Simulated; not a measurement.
## H_i (antibonding, by P) in BP (F-43m): charge-transition levels and formation energies

Charge states of H_i (antibonding, by P) in BP (F-43m), set against the band edges. Model: a cell of 54 host atoms with 1 H put in.

Program: an electronic-structure code. Level of theory: place-levels on PBE runs: charge-transition levels and formation energies with image-charge correction and potential alignment at the atomic sites; PAW set soft_1. Results are calculated unless marked as measured.

## Step 1: Starting point

The cell holds 55 atoms: 27 B, 27 P and 1 H. Cell: a = 9.648 Å, b = 9.648 Å, c = 9.648 Å, α = 60.0°, β = 60.0°, γ = 60.0°. It derives from BP (space group F-43m). Nearest the centre at fractional (0.189, 0.523, 0.523): H55 at 0.00 Å, P10 at 1.44 Å, B17 at 2.01 Å, B29 at 2.01 Å, B33 at 2.01 Å, P46 at 2.21 Å, P8 at 2.21 Å, P4 at 2.21 Å.

Known beforehand: the electronic dielectric constant, 9.31, and the static one, 9.42, computed on the host (DFPT, PBEsol, on the r2SCAN cell), and a cell off the functional's own equilibrium shifts the ionic part.

The cell's shortest repeat is 9.6 Å.

## Step 2: The runs of each charge state

Levels follow from differences of total energies between charge states, each relaxed by itself.

Random displacements of about 0.05 Å break the site symmetry at the start, so that the relaxation can reach a distorted minimum if there is one. Forces are taken at the zone centre alone. The cell holds 1 electron more than the neutral one, with a uniform background that keeps it neutral on the whole.

The sampling was tested on the host first: at the k-points planned (1x1x1 Gamma-centred) its energy lies 0.311 eV an atom from the dense-mesh value, so the final energies take a denser sampling.

One of the inputs; charge, spin and start change from state to state.

File qm1.relax_smeared/input.yaml:

```yaml
crystal:
  lattice:
    - [0.0, 6.82214757, 6.82214757]
    - [6.82214757, 0.0, 6.82214757]
    - [6.82214757, 6.82214757, 0.0]
  atoms:
    - { symbol: B, position: [0.0, 0.0, 0.0] }
    - { symbol: P, position: [0.25, 0.25, 0.25] }
    - { symbol: B, position: [0.0, 0.0, 0.33333333] }
    - { symbol: P, position: [0.25, 0.25, 0.58333333] }
[... 1 atom line left out ...]
    - { symbol: P, position: [0.25, 0.25, 0.91666667] }
    - { symbol: B, position: [0.0, 0.33333333, 0.0] }
    - { symbol: P, position: [0.25, 0.58333333, 0.25] }
[... 1 atom line left out ...]
    - { symbol: P, position: [0.25, 0.58333333, 0.58333333] }
    - { symbol: B, position: [0.0, 0.33333333, 0.66666667] }
[... 2 atom lines left out ...]
    - { symbol: P, position: [0.25, 0.91666667, 0.25] }
    - { symbol: B, position: [0.0, 0.66666667, 0.33333333] }
[... 1 atom line left out ...]
    - { symbol: B, position: [0.0, 0.66666667, 0.66666667] }
[... 4 atom lines left out ...]
    - { symbol: P, position: [0.58333333, 0.25, 0.58333333] }
[... 3 atom lines left out ...]
    - { symbol: P, position: [0.58333333, 0.58333333, 0.25] }
    - { symbol: B, position: [0.33333333, 0.33333333, 0.33333333] }
[... 1 atom line left out ...]
    - { symbol: B, position: [0.33333333, 0.33333333, 0.66666667] }
[... 3 atom lines left out ...]
    - { symbol: B, position: [0.33333333, 0.66666667, 0.33333333] }
[... 1 atom line left out ...]
    - { symbol: B, position: [0.33333333, 0.66666667, 0.66666667] }
[... 10 atom lines left out ...]
    - { symbol: P, position: [0.91666667, 0.58333333, 0.58333333] }
[... 1 atom line left out ...]
    - { symbol: P, position: [0.91666667, 0.58333333, 0.91666667] }
[... 3 atom lines left out ...]
    - { symbol: P, position: [0.91666667, 0.91666667, 0.58333333] }
[... 2 atom lines left out ...]
    - { symbol: H, position: [0.189277, 0.522611, 0.522611] }
  host:
    repeats: [3, 3, 3]
    atoms:
      - { symbol: B, position: [0.0, 0.0, 0.0] }
      - { symbol: P, position: [0.75, 0.75, 0.75] }
total_charge: -1
basis:
  ecutwfc: 420
  xc_grid: 2
hamiltonian:
  xc: pbe
  pseudopotentials: { kind: paw, paw: { folder: soft_1 } }
kpoints:
  mp_grid: { grid: [1, 1, 1] }
scf:
  occupations: { method: fermi_dirac, width: 0.01 }
  max_iter: 80
output:
  forces: true
  charged_corrections:
    epsilon: 9.31
    static_epsilon: 9.42
    defect_position: [0.189277, 0.522611, 0.522611]
relax:
  f_tol: 0.01
  max_steps: 80
  random_displacement: { amplitude: 0.05, seed: 8336 }
checkpoint:
  write: "../qm1.relax_smeared.run"
  compress: false
  write_wavefunctions: true
  write_every: 100000
```

Run with:

```sh
$ dft run input.yaml --threads 4 --pin off --max-ram 7536MiB --backend cpu --events-out ev --progress --plain --runs-dir out
```

Defect states can disperse in a cell of this size, so the energy is taken again at a 2×2×2 shifted mesh, on the relaxed structure.

The run of this state that the levels use, under PBE:

File qm1.point/input.yaml:

```yaml
crystal:
  checkpoint: "../qm1.relax_smeared.run"
  host: checkpoint
total_charge: -1
basis:
  ecutwfc: 420
  xc_grid: 2
hamiltonian:
  xc: pbe
  pseudopotentials: { kind: paw, paw: { folder: soft_1 } }
kpoints:
  mp_grid: { grid: [2, 2, 2], shift: [0.5, 0.5, 0.5] }
scf:
  occupations: { method: fermi_dirac, width: 0.01 }
  max_iter: 80
output:
  forces: true
  eigenvalues: true
  charged_corrections:
    epsilon: 9.31
    static_epsilon: 9.42
    defect_position: [0.189277, 0.522611, 0.522611]
  eigenstates: { localisation: true }
  populations: true
  band_densities: [{ bands: [v1, v1] }, { bands: [c1, c1] }]
  write_density: true
  write_potential: true
  volumetric_format: npy
  elf: true
checkpoint:
  read: "../qm1.relax_smeared.run"
  write: "../qm1.point.run"
  compress: false
  write_wavefunctions: false
  write_every: 100000
```

Relaxations under PBE at the zone centre alone; times on 4 threads of Arm Neoverse V2, shared host:

| charge | moment (μB) | occupations | outcome | steps | largest displacement against the far atoms (Å) | time |
| --- | --- | --- | --- | --- | --- | --- |
| −1 | 0 | fermi-dirac | converged | 6 | 0.53 | 11 s |
| +1 | 0 | fermi-dirac | converged | 11 | 0.53 | 21 s |
| +1 | 2 | fermi-dirac | converged | 15 | 0.53 | 63 s |

Single points under PBE at a 2×2×2 shifted mesh; times on 4 threads of Arm Neoverse V2, shared host:

| charge | moment (μB) | occupations | outcome | time |
| --- | --- | --- | --- | --- |
| −1 | 0 | fermi-dirac | converged | 25 s |
| +1 | 0 | fermi-dirac | converged | 19 s |
| +1 | 2 | fermi-dirac | converged | 57 s |

Distances (Å) from H55 to the nearest atoms after relaxation with PBE:

| charge | moment (μB) | 1. | 2. | 3. | 4. | 5. | 6. |
| --- | --- | --- | --- | --- | --- | --- | --- |
| −1 | 0 | P 1.92 | P 1.92 | P 1.92 | P 1.92 | B 2.28 | B 2.28 |
| +1 | 0 | P 1.46 | P 2.01 | P 2.01 | P 2.01 | B 2.27 | B 2.27 |
| +1 | 2 | P 1.90 | P 1.90 | P 1.90 | P 1.96 | B 2.29 | B 2.29 |

## Step 3: Levels against the band edges, PBE

A charged cell interacts with its images and the background, and its potential has another zero than the host's. place-levels removes the first by a point-charge model, screened by the static dielectric constant since the ions have relaxed around the charge, and the second by comparing potentials at atoms far from the defect.

The host is a run of the defect-free crystal in the same cutoffs, grids and k-points, so that basis and sampling errors cancel in part in the differences. The host is run in a cell of 2 atoms on a matching mesh. Its band edges are searched through the zone by a band path, so the gap is smaller than, or equal to, that on the mesh. Chemical potentials are energies per atom of H (H2 molecule), run with the same functional and cutoff.

File levels.point.yaml:

```yaml
host:
  run: host.point.run
states: [qm1.point.run, qp1.point.run, qp1_M2.point.run]
geometry_from:
  qm1.point.run: qm1.relax_smeared.run
  qp1.point.run: qp1.relax_smeared.run
  qp1_M2.point.run: qp1_M2.relax_smeared.run
chemical_potentials:
  H:
    energy: -15.871965
    dataset: "<sha256 of the dataset>"
epsilon: 9.31
static_epsilon: 9.42
vertical:
  - { from: qm1.point.run, to: qm1.point_neutral.run }
  - { from: qp1.point.run, to: qp1.point_neutral.run }
  - { from: qp1_M2.point.run, to: qp1_M2.point_neutral.run }
```

Run with:

```sh
$ dft place-levels levels.point.yaml -- --threads 4 --pin off --max-ram 7536MiB
```

Numbers of over 12 decimals in the logs are rounded to 6 here.

Output:

```text
[... repeated set-up lines and file paths are left out, and long positions are rounded to six places ...]
(+1/-1) 0.000 eV above the valence edge (-0.057 eV without the band-filling correction), 1.248 eV under the conduction edge
formation energy of charge +1: +3.417 eV with the Fermi level at the valence edge
formation energy of charge -1: +3.417 eV with the Fermi level at the valence edge
vertical -1 to 0: no energy, since no alignment is typed
  the change from vertical[0].from (qm1.point.run) to vertical[0].to (qm1.point_neutral.run): by its potential at epsilon 9.31 it stands at 0.214 0.547 0.547, with an rms radius of about 2.4 Å (1.4 1.4 1.4 Å across the planes of the cell's vectors); [...]
vertical +1 to 0: no energy, since no alignment is typed
  the change from vertical[1].from (qp1.point.run) to vertical[1].to (qp1.point_neutral.run): by its potential at epsilon 9.31 it stands at 0.298 0.631 0.632, with an rms radius of about 1.9 Å (1.1 1.1 1.1 Å across the planes of the cell's vectors); [...]
vertical +1 to 0: no energy, since no alignment is typed
  the change from vertical[2].from (qp1_M2.point.run) to vertical[2].to (qp1_M2.point_neutral.run): by its potential at epsilon 9.31 it stands at 0.247 0.571 0.569, with an rms radius of about 4.4 Å (2.5 2.5 2.5 Å across the planes of the cell's vectors); [...]
  edges by pbe, gap 1.248 eV; the host is sampled to repeats of 19.30 Å
  the defect's cells are sampled to repeats of 19.30 Å, like sampling
  charge +1: -24657.6010 eV with its correction of +0.165 eV, at epsilon 9.42, aligned at sites: -0.0916 eV, mean over 15 atomic sites at or beyond 4.82 Å from the defect at [0.1893, 0.5226, 0.5226], with +0.000000 for the charge's moments and without [...]
  states[2] (qp1_M2.point.run): levels filled in part (TS 0.003 eV): its energy is of no whole electron's
  charge -1: -24639.4086 eV with its correction of +0.206 eV, at epsilon 9.42, aligned at sites: +0.0507 eV, mean over 15 atomic sites at or beyond 4.82 Å from the defect at [0.1893, 0.5226, 0.5226], with +0.000000 for the charge's moments and without [...]
  charge +1: states[1] (qp1.point.run) stands 0.055 eV higher, with a moment of 0.00 μB against 2.00
  of states[2] (qp1_M2.point.run): it parts from the run at its places by a charge that spreads by about 2.5 Å along one vector (1.4 Å or more is wide), by its potential at epsilon 9.31, taken for that of held ions (one typed too small widens it), where the [...]
  of states[0] (qm1.point.run): it parts from the run at its places by a charge that spreads by about 1.4 Å along one vector (1.4 Å or more is wide), by its potential at epsilon 9.31, taken for that of held ions (one typed too small widens it), where the cell [...]
  of states[1] (qp1.point.run): the host's ions (past the first shell or, of a walk that freed a part, those that it held) aren't shown at rest: they stand up to 0.249 Å off their sites, 7.80 of a continuum's relaxation, the totals under the two constants [...]
  of vertical[0].from (qm1.point.run): it parts from the run at its places by a charge that spreads by about 1.4 Å along one vector (1.4 Å or more is wide), by its potential at epsilon 9.31, taken for that of held ions (one typed too small widens it), where [...]
  vertical[0].to (qm1.point_neutral.run): levels filled in part (TS 0.002 eV): its energy is of no whole electron's
  of vertical[1].from (qp1.point.run): its sublattices stand up to 0.0037 Å off the host's, which by the two runs' forces adds about +0.01 eV to its energy against the host's, and moves the band edges: relax the crystal first, and build the cells on it
  vertical[2].from (qp1_M2.point.run): levels filled in part (TS 0.003 eV): its energy is of no whole electron's
  of vertical[2].from (qp1_M2.point.run): its sublattices stand up to 0.0069 Å off the host's, which by the two runs' forces adds about +0.06 eV to its energy against the host's, and moves the band edges: relax the crystal first, and build the cells on it; [...]
  vertical[2].to (qp1_M2.point_neutral.run): levels filled in part (TS 0.003 eV): its energy is of no whole electron's
```

Run time: 0.29 s. Hardware: 4 threads of Arm Neoverse V2, shared host.

Levels between the charges placed, in eV above the valence top:

|  | gap (eV) | (+1/−1) |
| --- | --- | --- |
| PBE | 1.25 | 0.00 |

Corrections by state:

| charge | moment (μB) | image terms and alignment (eV) | band filling (eV) | ε used | over the lowest of its charge, as the program ranks them, band filling apart (eV) |
| --- | --- | --- | --- | --- | --- |
| +1 | 2.0 | 0.165 | -0.114 | 9.42 | 0.000 |
| −1 | 0.0 | 0.206 | - | 9.42 | 0.000 |
| +1 | 0.0 | 0.236 | - | 9.42 | 0.055 |

The charged structures listed were also run neutral, and place-levels reads from each pair, by the potential or the spins, how wide the charge is by which they differ; that can be the carrier of either run.

| charge | rms radius (Å) | spread where it is widest against the cell (Å) | wide from (Å) | reading |
| --- | --- | --- | --- | --- |
| +1 | 4.4 | 2.54 | 1.36 | wide |
| −1 | 2.4 | 1.37 | 1.36 | wide |

The neutral runs of these pairs need not share the spin of the lowest neutral state, and very wide values only mean spread over the cell.

From the program's caveats on the states, each cut to its opening words:

- charge +1 (2 μB): it parts from the run at its places by a charge that spreads by about 2.5 Å along one vector (1.4 Å or more is wide), by its potential at epsilon 9.31, taken [...]
- charge +1 (2 μB): a band-filling correction moves a carrier to the host's band edge, which changes its energy by -0.114 eV
- charge +1 (2 μB): the host's ions (past the first shell or, of a walk that freed a part, those that it held) aren't shown at rest: they stand up to 0.069 Å off their sites, 4.11 [...]
- charge +1 (2 μB): its sublattices stand up to 0.0069 Å off the host's, which by the two runs' forces adds about +0.06 eV to its energy against the host's, and moves the band [...]
- charge +1 (2 μB): its moments are held at its close (magnetization.spin_locking), by a field of 0.186 eV a Bohr magneton, and its energy and levels are of the state that this [...]
- charge −1: it parts from the run at its places by a charge that spreads by about 1.4 Å along one vector (1.4 Å or more is wide), by its potential at epsilon 9.31, taken [...]
- charge −1: the host's ions (past the first shell or, of a walk that freed a part, those that it held) aren't shown at rest: they stand up to 0.052 Å off their sites, 3.69 [...]
- charge +1: the host's ions (past the first shell or, of a walk that freed a part, those that it held) aren't shown at rest: they stand up to 0.249 Å off their sites, 7.80 [...]
- charge +1: its sublattices stand up to 0.0037 Å off the host's, which by the two runs' forces adds about +0.01 eV to its energy against the host's, and moves the band [...]

The host's formation energy from the elements is -0.430 eV per atom; it sets how far the chemical potentials can move.

Limit set by the element alone; other compounds of these elements are not counted. Chemical potentials from the elements' reference states: B 0.00 eV, P -0.86 eV, H 0.00 eV. Formation energies (B-rich), with the Fermi level at the valence top and at the conduction bottom (gap 1.25 eV):

| charge | at valence top (eV) | at conduction bottom (eV) | correction included (eV) |
| --- | --- | --- | --- |
| +1 | 3.42 | 4.66 | 0.05 |
| −1 | 3.42 | 2.17 | 0.21 |

(Fermi level (eV), lowest formation energy (eV)): (0.00, 3.42), (0.11, 3.30), (0.23, 3.19), (0.34, 3.08), (0.45, 2.96), (0.57, 2.85), (0.68, 2.74), (0.79, 2.62), (0.91, 2.51), (1.02, 2.40), (1.13, 2.28), (1.25, 2.17)

Limit set by the element alone; other compounds of these elements are not counted. Chemical potentials from the elements' reference states: P 0.00 eV, B -0.86 eV, H 0.00 eV. Formation energy by charge state (P-rich; gap 1.25 eV):

| charge | at valence top (eV) | at conduction bottom (eV) | correction included (eV) |
| --- | --- | --- | --- |
| +1 | 3.42 | 4.66 | 0.05 |
| −1 | 3.42 | 2.17 | 0.21 |

| Fermi level (eV) | lowest formation energy (eV) |
| --- | --- |
| 0.00 | 3.42 |
| 0.11 | 3.30 |
| 0.23 | 3.19 |
| 0.34 | 3.08 |
| 0.45 | 2.96 |
| 0.57 | 2.85 |
| 0.68 | 2.74 |
| 0.79 | 2.62 |
| 0.91 | 2.51 |
| 1.02 | 2.40 |
| 1.13 | 2.28 |
| 1.25 | 2.17 |

## Step 4: Results

| Property | Result |
| --- | --- |
| gap of the host | 1.25 eV (PBE) |
| level (plus 1/minus 1) | 0.00 eV above the valence top (-0.06 eV above the valence top without the band-filling term) |
| lowest of the charges placed, just above the valence top (0.02 eV) | −1 |
| lowest of the charges placed, just below the conduction bottom (0.02 eV) | −1 |
| lowest formation energy at mid-gap of the charges run, B-rich | 2.79 eV |
| lowest formation energy at mid-gap of the charges run, P-rich | 2.79 eV |

What this shows: Of the charges placed (−1 and +1), −1 is the lowest from 0.02 eV above the valence top to 0.02 eV below the conduction bottom, a gap of 1.25 eV. Charge 0 is missing from the list. Charges below −1 were not placed, so these runs say nothing of levels that involve them. States placed: +1 at 2 μB and 0 μB; −1 at 0 μB. Other spin states or structures, where not listed, weren't placed. The program finds carriers beyond a band edge of the host and adds a band-filling term at charge +1 (-0.11 eV); steps to such a charge show no bound level, and a defect level inside a band would be read the same way. H is taken at its element; compounds, which aren't counted here, bound the chemical potentials and would shift these formation energies. What this leaves open: PBE makes the gap too small and tends to spread out bound carriers; force components of up to 1.03 eV/Å remain in a run at the final settings.

[Logs are printed without paths, hosts, clocks, repeated set-up lines and the standing remarks that a program may print on its own settings, such as how far it seeks lower states.]

[Hosts, paths, dates, database ids (printed as entryN), source tags and the programs' standing remarks are cut or masked in the printed files.]

[Where a table of states has a column of steps, it counts the stored structures, which are thinned; the runs took as many ionic steps or more.]

[A defect's name tells the site on which it was built; relaxed atoms can leave that site.]

[For some hosts the program warned that the k-mesh of the response run may be too coarse for force constants and the static dielectric constant; such warnings are not shown here.]
